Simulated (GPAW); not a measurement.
## GaAs: what the settings do to the optical spectrum

Aim: to see which settings the spectrum of GaAs depends on, and what each costs.

Method: DFT, PBE, plane-wave PAW (GPAW data sets), scalar-relativistic, RPA, optical limit, in GPAW 26.7.0.

## Step 1: The structure

The structure is cubic, space group F-43m (No. 216). Conventional cell: a = 5.654 Å, b = 5.654 Å, c = 5.654 Å, α = 90.00°, β = 90.00°, γ = 90.00°. Nearest to As lie 4 Ga at 2.45 Å. Ga has 4 As at 2.45 Å nearest. Farther neighbours are not listed.

Coordinates:

```xyz
2
Lattice="0.0000 2.8268 2.8268 2.8268 0.0000 2.8268 2.8268 2.8268 0.0000" Properties=species:S:1:pos:R:3 pbc="T T T"
As    4.2403    4.2403    4.2403
Ga    0.0000    0.0000    0.0000
```

## Step 2: Bands for the response

At the fixed density, many empty bands are solved on the mesh of the response, since the spectrum sums over them.

This step: DFT, PBE, plane-wave PAW (GPAW data sets), scalar-relativistic, bands at fixed density (GPAW 26.7.0).

Contents of nscf.py:

```python
from ase.dft.bandgap import bandgap
from gpaw import GPAW, FermiDirac

calc = GPAW('gs.gpw').fixed_density(kpts={'size': (13, 13, 13), 'gamma': True}, nbands=37, convergence={'bands': 31},
                                    occupations=FermiDirac(0.001), txt='nscf.txt')
print('gap (eV)', bandgap(calc, output=None)[0])
print('direct gap (eV)', bandgap(calc, direct=True, output=None)[0])
print('top band over the Fermi level (eV)', min(calc.get_eigenvalues(kpt=k)[30] for k in range(len(calc.get_ibz_k_points()))) - calc.get_fermi_level())
calc.write('full.gpw', mode='all')
```

Command:

```sh
OMP_NUM_THREADS=1 python nscf.py
```

Numbers of over 12 decimals in the logs are rounded to 6 here.

Log:

```text
Diagonalizing LCAO Hamiltonian
Converting LCAO to pw mode
convergence criteria:
- Maximum integral of absolute [eigenst]ate change: 4e-08 eV^2 / valence electron
maximum number of iterations: 150

SCF iterations
|iter     |      energy | eigst |  dens |
|iter:   1||             | +3.77 |       |
|iter:   2||             | +2.10 |       |
|iter:   3||             | +0.38 |       |
[...]
|iter:   9||             | -6.34 |       |
|iter:  10||             | -7.01 |       |
|iter:  11||             | -7.48c|       |
SCF steps: 11
  __  _  _
 | _ |_)|_||  |
 |__||  | ||/\| - 26.7.0

Versions:
  Python: 3.12.14
  ASE:    3.29.0
  Numpy:  2.5.5
  Scipy:  1.18.1
  Libxc:  7.0.0

Input parameters:
  mode=PW(ecut=550.0),
  convergence={'bands': 31},
  gpts=array([24, 24, 24]),
  kpts=MonkhorstPack(size=(13, 13, 13), gamma=True),
  maxiter=150,
  nbands=37,
  occupations=Occupations(name='fermi-dirac', width=0.001, fixmagmom=False),
  parallel={},
  xc=XC(name='PBE')

--- standard output ---
gap (eV) 0.585887
direct gap (eV) 0.585887
top band over the Fermi level (eV) 31.361639
```

Run time: 76 s. Hardware: 1 thread of Arm Neoverse V2, shared host; peak memory 0.23 GiB.

Read-outs, printed or worked out from the files:

- gap on the k-mesh: 0.5859 eV
- direct gap on the mesh: 0.5859 eV

## Step 3: Dielectric function, RPA

Transitions between filled and empty bands, summed over the zone, give the optical response, so mesh, band count and broadening shape it.

The induced potential is part of this response.

This step: DFT, PBE, plane-wave PAW (GPAW data sets), scalar-relativistic, RPA, optical limit (GPAW 26.7.0).

Contents of df.py:

```python
from gpaw.response.df import DielectricFunction

df = DielectricFunction('full.gpw', frequencies={'type': 'nonlinear', 'domega0': 0.03, 'omega2': 8},
                        ecut=70,
                        eta=0.12,
                        nbands=31,
                        txt='df.txt')
for direction in ['x']:
    df.get_dielectric_function(xc='RPA', direction=direction, filename=f'df_{direction}.csv')
```

Command:

```sh
OMP_NUM_THREADS=1 python df.py
```

Log:

```text
Using integrator: PointIntegrator
NonLinearFrequencyDescriptor(from 0.000 to 47.973 eV, 460 points)
Nonperiodic BCs:  [False False False]
Using integrator: PointIntegrator
NonLinearFrequencyDescriptor(from 0.000 to 47.973 eV, 460 points)
Nonperiodic BCs:  [False False False]

Calculating chi0 body with:
    Ground state adapter containing:
    Number of spins: 1
    Number of kpoints: 2197
    Number of irreducible kpoints: 84
    Number of completely occupied states: 4
    Number of partially occupied states: 4

    Linear response parametrization:
    q_c: [0.0, 0.0, 0.0]
[...]
Calculating chi0 optical extensions with:
    Ground state adapter containing:
    Number of spins: 1
    Number of kpoints: 2197
    Number of irreducible kpoints: 84
    Number of completely occupied states: 4
    Number of partially occupied states: 4

    Linear response parametrization:
    Number of frequency points: 460
    Planewave cutoff: 70.0
    Number of bands: 31
    Number of planewaves: 59
    Broadening (eta): 0.12
Integrating chi0 head and wings.

Symmetries of q_c:
    Direct symmetries (Uq -> q): 24
    Indirect symmetries (TUq -> q): 24
In total 48 allowed symmetries.

84 groups of equivalent kpoints. 96.176604% reduction.

Integral kind: spectral function wings
```

It took 8 s on 1 thread; peak memory 0.27 GiB.

Numbers from this step:

- electronic dielectric constant ε∞, mean over x, y and z (by symmetry where fewer were run): 14.26

The Im ε, E ∥ x has structure finer than the step of the table below, so its rows give means over 0.5 eV, whole bins alone (the curve runs from 0 to 14.0 eV). Peaks (eV: height): 0.59: 5.87, 2.17: 12.5, 4.24: 19.8, 6.39: 8.33.

Sum at mesh points, not converged in k; values under the direct gap are tails of Lorentzian lines. The Im ε, E ∥ x by photon energy; means over each step:

```
photon energy (eV)  Im ε, E ∥ x
               0.5         3.11
               1.0         1.27
               1.5         3.19
               2.0         8.15
               2.5         9.80
               3.0         10.1
               3.5         11.1
               4.0         16.0
               4.5         17.1
               5.0         12.9
               5.5         7.78
               6.0         6.60
               6.5         6.95
               7.0         3.55
               7.5         3.06
               8.0         2.48
               8.5         2.25
               9.0         2.08
               9.5         1.58
              10.0         1.53
              10.5         1.21
              11.0         1.05
              11.5        0.920
              12.0        0.710
              12.5        0.567
              13.0        0.538
              13.5        0.460
```

## Step 4: ALDA kernel with scissors of 2 eV

The adiabatic LDA kernel adds short-range exchange and correlation to the response; in crystals it binds no excitons.

This step: DFT, PBE, plane-wave PAW (GPAW data sets), scalar-relativistic, linear-response TDDFT with the ALDA kernel, optical limit (GPAW 26.7.0).

Edit df.py of step 3 so:

```diff
@@ -6,4 +6,5 @@
                         nbands=31,
+                        eshift=2,
                         txt='df.txt')
 for direction in ['x']:
-    df.get_dielectric_function(xc='RPA', direction=direction, filename=f'df_{direction}.csv')
+    df.get_dielectric_function(xc='ALDA', direction=direction, filename=f'df_{direction}.csv')
```

Command:

```sh
OMP_NUM_THREADS=1 python df.py
```

Log:

```text
Using integrator: PointIntegrator
NonLinearFrequencyDescriptor(from 0.000 to 47.973 eV, 460 points)
Nonperiodic BCs:  [False False False]
Using integrator: PointIntegrator
NonLinearFrequencyDescriptor(from 0.000 to 47.973 eV, 460 points)
Nonperiodic BCs:  [False False False]

Calculating chi0 body with:
    Ground state adapter containing:
    Number of spins: 1
    Number of kpoints: 2197
    Number of irreducible kpoints: 84
    Number of completely occupied states: 4
    Number of partially occupied states: 4

    Linear response parametrization:
    q_c: [0.0, 0.0, 0.0]
[...]
Calculating chi0 optical extensions with:
    Ground state adapter containing:
    Number of spins: 1
    Number of kpoints: 2197
    Number of irreducible kpoints: 84
    Number of completely occupied states: 4
    Number of partially occupied states: 4

    Linear response parametrization:
    Number of frequency points: 460
    Planewave cutoff: 70.0
    Number of bands: 31
    Number of planewaves: 59
    Broadening (eta): 0.12
Integrating chi0 head and wings.

Symmetries of q_c:
    Direct symmetries (Uq -> q): 24
    Indirect symmetries (TUq -> q): 24
In total 48 allowed symmetries.

84 groups of equivalent kpoints. 96.176604% reduction.

Integral kind: spectral function wings
```

Wall time 9.8 s (1 thread); peak memory 0.65 GiB.

Read-outs, printed or worked out from the files:

* electronic dielectric constant ε∞, mean over x, y and z (by symmetry where fewer were run): 8.990
* main peak of Im epsilon, first axis: 6.227 eV

The Im ε has structure finer than the step of the table below, so its rows give means over 0.5 eV, whole bins alone (the curve runs from 0 to 14.0 eV). Peaks (eV: height): base run 0.59: 5.87, 2.17: 12.5, 4.24: 19.8, 6.39: 8.33; ALDA kernel with scissors of 2 eV 2.59: 6.10, 4.20: 13.2, 6.23: 21.8.

The runs together. Im ε against photon energy; means over each step:

```
photon energy (eV)  base run  ALDA kernel with scissors of 2 eV
               0.5      3.11                             0.0409
               1.0      1.27                             0.0924
               1.5      3.19                              0.180
               2.0      8.15                              0.459
               2.5      9.80                               3.35
               3.0      10.1                               1.46
               3.5      11.1                               3.47
               4.0      16.0                               8.87
               4.5      17.1                               10.7
               5.0      12.9                               11.2
               5.5      7.78                               12.4
               6.0      6.60                               18.0
               6.5      6.95                               18.3
               7.0      3.55                               12.8
               7.5      3.06                               7.86
               8.0      2.48                               6.83
               8.5      2.25                               6.79
               9.0      2.08                               3.45
               9.5      1.58                               3.03
              10.0      1.53                               2.48
              10.5      1.21                               2.25
              11.0      1.05                               2.09
              11.5     0.920                               1.58
              12.0     0.710                               1.52
              12.5     0.567                               1.21
              13.0     0.538                               1.04
              13.5     0.460                              0.888
```

ε∞ goes from 14.3 to 8.99, at about the same cost with the bands' step included (this step alone took 9.8 s, against 8 s). Kernel and scissors change together here, so their effects are mixed.

## Step 5: Results

| Item | Value |
| --- | --- |
| electronic dielectric constant ε∞, mean over x, y and z (by symmetry where fewer were run) (RPA) | 14.3 |

ε∞ moves in “ALDA kernel with scissors of 2 eV” (-37 %). On the mesh the gap is 0.59 eV and the least direct gap 0.59 eV. In the base spectrum excitons and phonon-assisted transitions are missing; PBE gaps are as a rule too small, which pulls the onset down and ε∞ up. In the base run the sum runs over mesh points 0.15 Å⁻¹ apart with no interpolation, so peaks are partly noise of the mesh; over so small a direct gap single mesh points weigh heavily, so ε∞, n and their changes from run to run can be far off.

[Machine, clock and banner lines and Python warnings are left out of the logs.]

[Logs are printed without paths, hosts, clocks, repeated set-up lines and the standing remarks that a program may print on its own settings, such as how far it seeks lower states.]

[Hosts, paths, dates, database ids (printed as entryN), source tags and the programs' standing remarks are cut or masked in the printed files.]
